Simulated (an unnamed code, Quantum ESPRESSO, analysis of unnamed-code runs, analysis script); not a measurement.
Entries from a set of simulations; values are calculated unless marked as measured. Some values are withheld and marked by numbers in brackets.

## H_O in Li2O (Fm-3m): levels and formation energies (Quantum ESPRESSO)

The cell holds 81 atoms: 54 Li, 26 O and 1 H. Cell: a = 9.719 Å, b = 9.719 Å, c = 9.719 Å, α = 60.0°, β = 60.0°, γ = 60.0°. It derives from Li2O (space group Fm-3m). Nearest the centre at fractional (0.667, 0.333, 0.667): H72 at 1.44 Å, Li62 at 2.08 Å, Li34 at 2.08 Å, Li58 at 2.08 Å, Li71 at 2.09 Å, Li40 at 2.12 Å, Li44 at 2.13 Å, Li68 at 2.13 Å.

* method: Quantum ESPRESSO plane-wave DFT, PBEsol, GBRV 1.5 PBEsol potentials; relaxation of all atoms of a defect supercell (and 2 further levels or steps)
* program: Quantum ESPRESSO 7.5 and analysis script
* settings of one run: k points one point (1/4, 1/4, 1/4), cutoff 544.228 eV, 164 bands, valence Li: 3.0, H: 1.0, O: 6.0 e, potential kinds Li: us, H: us, O: us, pp set GBRV 1.5 PBEsol, ecut scale 0.9, cell from relaxed with Quantum ESPRESSO at this level in an earlier run
* cost: 4 runs, 4.7 min in all on 8 MPI ranks of Arm Neoverse V1, shared host (the runs of this entry)
* notes: The program’s warnings: SCF correction compared to forces is large and the system is metallic, specify occupations. Of the steps between neighbouring charges, (+2/+1) (-0.73 eV) lies outside the gap. Where such a step puts a carrier into a host band, it costs more at these k-points than at the band edge (no band-filling term is applied), and its value means little; where the carrier stays bound, the too small gap or a large relaxation puts the step outside. Limits: one k-point off the zone centre stands for the whole zone; the host was not tested for a distortion of lower energy; PBEsol makes the gap too small and tends to spread out bound carriers.
* gap of the host: [1]
* level (plus 1/minus 1): [2]
* formation energy at charge plus 1, Fermi level at the valence top, the exchanged atoms from their elements: 2.43 eV
* formation energy at charge 0, Fermi level at the valence top, the exchanged atoms from their elements: 7.10 eV
* formation energy at charge minus 1, Fermi level at the valence top, the exchanged atoms from their elements: 10.81 eV

Q: Give the missing entries.

[1] gap of the host (Li2O): 4.89 eV. With Quantum ESPRESSO, H_O has (+1/−1) at 4.19 eV above the valence top, in a gap of 4.89 eV (charges −1 to +2 were run).
[2] level (plus 1/minus 1) (Li54HO26 (H_O)): 4.19 eV above the valence top. With Quantum ESPRESSO, H_O has (+1/−1) at 4.19 eV above the valence top, in a gap of 4.89 eV (charges −1 to +2 were run).

[Hosts, paths, dates, database ids (printed as entryN), source tags and the programs' standing remarks are cut or masked in the printed files.]
